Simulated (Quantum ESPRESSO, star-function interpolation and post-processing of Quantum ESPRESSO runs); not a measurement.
# Low-field Hall coefficient of n-type cubic silicon carbide with ellipsoidal valleys

A Hall measurement is the usual way to find the free-electron density of a doped semiconductor film, and the usual reading is $n=1/(e|R_H|)$. That formula holds for a spherical band with a constant relaxation time. The conduction electrons of cubic (3C) silicon carbide sit in elongated valleys at the X points, so we ask how large the error is.

## One ellipsoid

Let a valley have energy $\varepsilon=\sum_i m_i v_i^2/2$ in its principal axes, and carriers of charge $q$. We assume a relaxation time $\tau(\varepsilon)$ that is the same in all directions. The steady Boltzmann equation is

$$\frac{q}{\hbar}(\mathbf E+\mathbf v\times\mathbf B)\cdot\nabla_k f=-\frac{f-f_0}{\tau}.$$

We try $f-f_0=(-\partial f_0/\partial\varepsilon)\sum_i m_iv_iu_i(\varepsilon)$, keeping first order in $\mathbf E$. Since $(\mathbf v\times\mathbf B)\cdot\mathbf v=0$, the magnetic term differentiates only $m_iv_i=\hbar k_i$. Comparing the coefficients of each $v_i$ gives the Drude equation for every energy shell:

$$\frac{m_iu_i}{\tau}=q(\mathbf E+\mathbf u\times\mathbf B)_i .$$

With $\mathbf B$ along axis 3, and to first order in $B$,

$$u_1=\frac{q\tau}{m_1}E_1+\frac{q^2\tau^2B}{m_1m_2}E_2,\qquad u_2=\frac{q\tau}{m_2}E_2-\frac{q^2\tau^2B}{m_1m_2}E_1 .$$

On a shell the mean of $m_iv_i^2$ is $2\varepsilon/3$, and the density of states goes as $\varepsilon^{1/2}$. The current of a valley holding $n_v$ electrons is therefore $j_i=qn_v\langle u_i\rangle$, with

$$\langle A\rangle=\frac{\int A\,\varepsilon^{3/2}(-\partial f_0/\partial\varepsilon)\,d\varepsilon}{\int \varepsilon^{3/2}(-\partial f_0/\partial\varepsilon)\,d\varepsilon};$$

integration by parts of the denominator supplies the factor $n_v$.

## Three valleys

The X points lie on the zone boundary, where opposite points are equivalent, so there are three whole ellipsoids. Without strain each holds $n/3$. For $\mathbf B$ along a cube axis, two valleys have masses $m_l,m_t$ across the field and one has $m_t,m_t$. Hence

$$\sigma_0=\frac{ne^2\langle\tau\rangle}{3}\left(\frac1{m_l}+\frac2{m_t}\right),\qquad
\sigma_H=\frac{ne^3\langle\tau^2\rangle}{3}\left(\frac2{m_lm_t}+\frac1{m_t^2}\right).$$

The other two cube axes give the same sums, and the response is linear in $\mathbf B$, so the result holds for any field direction.

For electrons $\sigma_{xy}=-\sigma_HB$. Setting $j_y=0$ gives $E_y=(\sigma_{xy}/\sigma_0)E_x$, while $j_x=\sigma_0E_x$ to first order. Thus $R_H=E_y/(j_xB)=-\sigma_H/\sigma_0^2$. With $K=m_l/m_t$,

$$|R_H|=\frac{r}{ne},\qquad r=r_\tau r_a,\qquad r_\tau=\frac{\langle\tau^2\rangle}{\langle\tau\rangle^2},$$

$$r_a=\frac{3K(K+2)}{(2K+1)^2}=1-\left(\frac{K-1}{2K+1}\right)^2 .$$

The second form shows that $r_a$ never exceeds one. It equals one for a sphere and tends to $3/4$ for very long ellipsoids.

For constant $\tau$, $r_\tau=1$. For non-degenerate carriers with $\tau\propto\varepsilon^s$, the integrals are gamma functions:

$$r_\tau=\frac{\Gamma(\tfrac52+2s)\,\Gamma(\tfrac52)}{\Gamma(\tfrac52+s)^2}.$$

Acoustic-phonon scattering has $s=-1/2$, which gives $r_\tau=(\sqrt\pi/2)(3\sqrt\pi/4)=3\pi/8$.

## Numbers for cubic SiC

The masses are computed from the band structure; the starting structure of one or more of the runs came from the Crystallography Open Database.

| quantity | symbol | value | unit | origin |
| --- | --- | --- | --- | --- |
| temperature | $T$ | 300 | K | chosen condition |
| electron density | $n$ | 1.00×10¹⁹ | cm⁻³ | chosen condition |
| longitudinal mass of the conduction valley at the X point | $m_l$ | 0.671 | m₀ | computed [1] |
| transverse mass (twofold) of the conduction valley at the X point | $m_t$ | 0.223 | m₀ | computed [1] |
| number of equivalent valleys | $g$ | 3 | – | computed [1] |
| non-parabolicity α of E(1 + αE) = ħ²k²/2m, from the computed band at two small steps from the extremum, mean over the light directions, conduction valley (context) | $\alpha$ | 0.19 | 1/eV | computed [1] |
| fundamental gap, indirect, from the Γ point to the X point (context) | $E_g$ | 1.24 | eV | computed [1] |
| measured gap of the crystal, as context (indirect gap) | $E_g^{exp}$ | 2.4 | eV | measured [2] |

[1] Computed: Quantum ESPRESSO 7.5, DFT PBEsol, scalar-relativistic, plane waves, GBRV ultrasoft pseudopotentials.

[2] Measured: "Insight into the structural, elastic and electronic properties of a new orthorhombic 6O-SiC polytype" (2020, PubMed Central 7200658); literature value; measurement temperature and method not stated.

Constants: $e$ = 1.6022×10⁻¹⁹ C.

The mass anisotropy is

$$K=\frac{0.671}{0.223}=3.009 .$$

The mean inverse mass, and the conductivity mass that follows from it, are

$$\left\langle\frac1m\right\rangle=\frac13\left(\frac1{0.671}+\frac2{0.223}\right)=3.486\ m_0^{-1},\qquad m_c=\frac1{3.486}=0.287\ m_0 .$$

The mean product of inverse masses across the field is

$$\left\langle\frac1{m_im_j}\right\rangle=\frac13\left(\frac2{0.671\times0.223}+\frac1{0.223^2}\right)=11.16\ m_0^{-2}.$$

The anisotropy factor is

$$r_a=\frac{3\times3.009\times(3.009+2)}{(2\times3.009+1)^2}=0.9181 .$$

The ratio $11.16/3.486^2$ gives the same value to three figures, which checks the algebra.

The isotropic value, with $n$ in cm$^{-3}$ and $e$ in C, is

$$R_0=\frac1{ne}=\frac1{1.00\times10^{19}\times1.6022\times10^{-19}}=0.6241\ \mathrm{cm^3/C}.$$

At constant $\tau$ the ellipsoids reduce this to

$$|R_H|=0.9181\times0.6241=0.573\ \mathrm{cm^3/C},$$

and the usual reading would report

$$n_H=\frac{1.00\times10^{19}}{0.9181}=1.09\times10^{19}\ \mathrm{cm^{-3}}.$$

The valley shape alone thus lowers the Hall coefficient by about 8 % and makes the density read 9 % too high. With acoustic-phonon scattering in the non-degenerate limit,

$$r=\frac{3\pi}{8}\times0.9181=1.08,$$

and the reading is instead 7 to 8 % too low.

## Comparison with the full bands

The reference is a Boltzmann calculation at constant $\tau$ on the full interpolated bands, from the same density functional as the masses. It tests the replacement of the bands by ellipsoids, not the masses of the real crystal or the scattering factor.

| quantity | model | reference value | unit | model less reference |
| --- | --- | --- | --- | --- |
| conductivity mass, band edge against ne²τ/σ of the full bands | 0.287 | 0.292 (a) | m₀ | −0.0050 (−1.7 %) |
| ∣R_H∣, ellipsoid formula | 0.573 | 0.571 (a) | cm³/C | +0.0020 (+0.4 %) |
| ∣R_H∣, isotropic value 1/(ne) | 0.6241 | 0.571 (a) | cm³/C | +0.053 (+9.3 %) |

(a) Full calculation: star-function interpolation and post-processing of Quantum ESPRESSO runs, DFT PBEsol, scalar-relativistic, plane waves, GBRV ultrasoft pseudopotentials.

The ellipsoid formula agrees with the full-band Hall coefficient to 0.4 %, whereas $1/(ne)$ is 9.3 % too large. The anisotropy correction therefore accounts for nearly all of the difference.

The conductivity mass is 1.7 % too small, and non-parabolicity has the right sign and rough size to account for this; in the full-band calculation the mass does rise as the band fills. Differentiating $\varepsilon(1+\alpha\varepsilon)=\hbar^2k^2/2m$ gives $\hbar k/v=m(1+2\alpha\varepsilon)$. With the weight in $\langle A\rangle$, non-degenerate carriers have a mean energy of $\tfrac52k_BT$, roughly 0.065 eV, so the mass should rise by two to three per cent. The Hall coefficient is less sensitive, because a factor common to both masses cancels in $r_a$.

## What limits the accuracy

Among the computed inputs only the mass ratio matters. Differentiating $r_a$ gives

$$\frac{d\ln r_a}{d\ln K}=-\frac{2(K-1)}{(2K+1)(K+2)},$$

which is about $-0.1$ here. An error of 10 % in either mass would shift $r_a$ by only about 1 %. The computed gap is about half the measured one, but it is an indirect gap and does not itself set the masses at X; these depend on the band separations at that point.

The scattering factor is the real limit, since the inferred density $n=r/(e|R_H|)$ is proportional to it. The chosen density is close to the effective density of states of the three valleys at 300 K, roughly $10^{19}$ cm$^{-3}$, so the non-degenerate value $3\pi/8$ is only a guide. Strong degeneracy would bring $r_\tau$ towards one. Ionised donors, important at this doping, act the other way: with $s=3/2$ the gamma functions give roughly 1.9 in the non-degenerate limit. If scattering differs along and across the valley axis, $K$ becomes the ratio of $m/\tau$ in the two directions.

The formula also requires $\mu B\ll1$; at high field the Hall factor tends to one. Cubic SiC films grown on silicon are often strained, which can populate the three valleys unequally and invalidate the cubic average. Even a corrected reading gives the density of free electrons, which falls below that of the donors when ionisation is incomplete.

Measured cost of this study's runs, whether or not they are used above (Quantum ESPRESSO's pw.x, PBEsol, SiC, 2 atoms, cutoff 45 Ry), all on 3 MPI ranks of Intel Xeon at 2.80GHz (Skylake/Cascade Lake), shared host:

| run | k-mesh | dense mesh | wall time |
| --- | --- | --- | --- |
| cell relaxation | 8×8×8 | – | 6.8 s |
| SCF | 8×8×8 | – | 3 s |
| states at fixed density | 16×16×16 | 16×16×16 | 5 s |
| bands at fixed density | – | – | 4.1 s |

Each time is that of one step. Some steps read the files of earlier runs, which need not all be listed here.
